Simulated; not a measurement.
# Dielectric function and optical constants of RbBr, part 2 of 2

Wanted: where RbBr starts to absorb, how strongly, and its refractive index. The cell comes from an older database entry, whose edges can differ from later determinations, mostly by under a per cent.

DFT, PBE, plane-wave PAW, default files, scalar-relativistic, independent-particle optical response without local fields.

So far. Step 2 (Ground state and bands): There is a gap, 4.36 eV on the path, so no carriers' term is needed. The cell is left with a pressure of 1.0 GPa, as it stands unrelaxed at this level.

The database entry behind the starting cell differs from later determinations by our own check (about 0.5 % short), so it need not match the best structure at ambient conditions.

## (3) Spectrum (continued)

At chosen wavelengths:

```csv
wavelength (nm),n,k,R (%),1/α
1064,1.69,0.000,6.6,over 1 mm
800,1.70,0.000,6.7,over 1 mm
633,1.71,0.000,6.9,over 1 mm
450,1.75,0.000,7.4,over 1 mm
308,1.87,0.000,9.2,819 µm
248,2.01,0.153,11.5,129 nm
193,2.19,0.606,16.9,25 nm
```

Rows near the edge hang on the gap, which this functional as a rule makes too small, and phonon-assisted absorption is left out.

Through 1 µm of it, D65 light comes out colourless (x = 0.313, y = 0.330; 87 % transmitted).

The f-sum over the summed bands holds 15.0 of the cell's 16 electrons outside the frozen cores, 4 of which lie in bands more than 12 eV below the Fermi level, whose transitions come at higher energies. Up to 20 eV the strength has a mean oscillator energy of 10.8 eV, well above the main peak, so higher transitions carry much of it.

## (4) Static response with local fields

Perturbation theory gives the static response with local fields and the functional's kernel, and it needs no empty bands.

This step: DFT, PBE, plane-wave PAW, default files, scalar-relativistic, static field response by perturbation theory with local fields.

input.yaml reads:

```yaml
crystal:
  lattice:
    - [0.0, 3.427, 3.427]
    - [3.427, 0.0, 3.427]
    - [3.427, 3.427, 0.0]
  atoms:
    - { symbol: Rb, position: [0.0, 0.0, 0.0] }
    - { symbol: Br, position: [0.5, 0.5, 0.5] }
kpoints:
  mp_grid: { grid: [6, 6, 6] }
scf:
  occupations: { method: fixed }
hamiltonian:
  xc: pbe
  pseudopotentials: { kind: paw }
dielectric: {}
```

Launch:

```sh
$ dft run input.yaml --threads 4 --pin off --max-ram 8192MiB --backend cpu --events-out ev --progress --plain --runs-dir out
```

Numbers of over 12 decimals in the logs are rounded to 6 here.

The log of the run:

```text
[...]
Crystal: 2 atoms, lattice volume = 80.496 Å³
Basis set: ecut = 420 eV, 1591 PW (Γ), exchange–correlation on 72×72×72 points (8 copies of the dense FFT grid, shifted against one another)
Bands: 12, of which v1, the nominal top of the filled ones, is band 8 counted from 1 (7 counted from 0)
Symmetry: 48 space group operations
k-points: 30 of 216 (irreducible under 8 space group operations, time reversal used)
[...]
SCF iter   1: F=—  HF=-6054.053116 eV  |F-HF|=—  |Δ(HF+E_count)|=         —  Δρ=2.28e-4  dr2=6.35e-5  ethr=1.77e-3  ⟨swp⟩=6.1  Hψ=2082  notcnv=0  defer=56
[...]
SCF iter   6: F=-6054.053341 eV  HF=-6054.053341 eV  |F-HF|=3.55e-11  |Δ(HF+E_count)|=   2.83e-9  Δρ=1.31e-7  dr2=2.12e-11  ethr=1.00e-12  ⟨swp⟩=7.0  Hψ=1737  notcnv=0
SCF 1 converged in 6 iterations: F = -6054.053341 eV  dr2 = 2.12e-11
[...]
DFPT response loops at Γ: preconditioner auto → none (the input reference at scf.mixing.eps_inf says where Resta's filter doesn't serve); β = 0.50; Broyden in place of MSR1
SCF converged after 6 iterations
Free energy (F): -6054.053341 eV
[...]
Internal energy: -6054.053341 eV  (E = F + TS)
E sigma→0 (E₀):  -6054.053341 eV
Fermi energy:    1.219743 eV
[...]
--- Band table (eV; the first three rows and the last of 30) ---
  k-point 0: bands = [... 4 lower, -7.2697, 1.2197, 1.2197, 1.2197, 5.5846, 8.5027, 8.5027, 8.5027]
  k-point 1: bands = [... 4 lower, -7.2576, 0.9163, 1.1253, 1.1253, 6.2248, 8.3687, 8.8302, 8.8302]
  k-point 2: bands = [... 4 lower, -7.2337, 0.4351, 0.9488, 0.9488, 7.4724, 8.5253, 9.7427, 9.7427]
  k-point 29: bands = [... 4 lower, -7.2739, 0.8042, 0.8080, 0.9575, 7.5319, 9.0908, 9.2050, 10.1665]
--- Dielectric response (ions clamped): 1 representative field direction + reference, on 30 of 216 k-points (Σ response iterations 7) ---
  k mesh reduced under 8 symmetry operations, with k and −k counted as one. Each operation leaves every solved perturbation unchanged. A smaller set is not considered because the run solves the response to a homogeneous field
  ε∞ (high-frequency dielectric tensor):
        2.547029    -0.000000    -0.000000
        0.000000     2.547029    -0.000000
        0.000000     0.000000     2.547029
  Born effective charges Z* (e; rows j = field, columns β = displacement):
    site 0:
         1.15612   -0.00000    0.00000
         0.00000    1.15612    0.00000
         0.00000   -0.00000    1.15612
    site 1:
        -1.15612    0.00000    0.00000
         0.00000   -1.15612   -0.00000
         0.00000    0.00000   -1.15612
  Z* charge neutrality: 4.213e-5 e pre-enforcement
  k-mesh period / interband length: 29.1 Å / 1.38 Å = 21.06 at k = (0.0000, 0.0000, 0.0000), direct gap 4.365 eV — 14 or more, which is no proof of convergence
```

It took 1.3 s on 4 threads of Intel Xeon 6975P-C (Granite Rapids), shared host; peak memory 0.56 GiB.

Numbers from this step:

* electronic dielectric constant ε∞, mean over x, y and z (by symmetry where fewer were run): 2.547

ε∞ with local fields:

```
2.55 0.00 0.00
0.00 2.55 0.00
0.00 0.00 2.55
```

Diagonal elements. Born, by row:

```csv
atom,Z*xx (e),Z*yy (e),Z*zz (e)
Rb1,1.156,1.156,1.156
Br2,-1.156,-1.156,-1.156
```

Mean Born charges are Rb +1.16 and Br -1.16, against formal valences of +1 and -1. The largest lies a little above its ionic value.

## (5) What came out

```yaml
gap_on_the_path: 4.36 eV
least_direct_gap_on_the_path: 4.36 eV
electronic_dielectric_constant_eps_infinity_mean_over_x_y_and_z_by_symmetry_where_fewer_were_run_independent_particles: 2.82
absorption_onset_first_axis_alpha_over_1e4_cm_minus1_or_the_direct_gap_if_that_lies_higher: 4.36 eV
main_peak_of_im_epsilon_first_axis: 7.18 eV
electronic_dielectric_constant_eps_infinity_mean_over_x_y_and_z_by_symmetry_where_fewer_were_run_static_response_with_local_fields: 2.55
```

**Reading.** At this level (PBE, independent particles) RbBr has ε∞ = 2.82 (2.55 with local fields) and n = 1.68 at 1550 nm; absorption sets in near 4.4 eV, and Im ε peaks at 7.2 eV. The gap on the path is direct, 4.36 eV. Absorption passes 10⁴ cm⁻¹ from the direct gap on, 4.36 eV, in the ultraviolet, so the visible is passed. Distinct maxima of Im ε, read by a parabola through the highest points, lie at 7.18 eV (4.8), 9.20 eV (4.7), 14.46 eV (2.6) and 17.60 eV (2.7). The f-sum over the summed bands holds 15.0 of the cell's 16 electrons outside the frozen cores, 4 of which lie in bands more than 12 eV below the Fermi level, whose transitions come at higher energies. Up to 20 eV the strength has a mean oscillator energy of 10.8 eV, well above the main peak, so higher transitions carry much of it. Through 1 µm of it, D65 light comes out colourless (x = 0.313, y = 0.330; 87 % transmitted). With local fields and the functional's kernel the static response is 2.55 against 2.82 for independent particles (-10 %). In the base spectrum excitons and phonon-assisted transitions are missing, and so are local fields; PBE gaps are as a rule too small, which pulls the onset down and ε∞ up. In the base run ε includes the program's bounded estimate of what the bands above those summed add.

[Logs are printed without paths, hosts, clocks, repeated set-up lines and the standing remarks that a program may print on its own settings, such as how far it seeks lower states.]

[Hosts, paths, dates, database ids (printed as entryN), source tags and the programs' standing remarks are cut or masked in the printed files.]
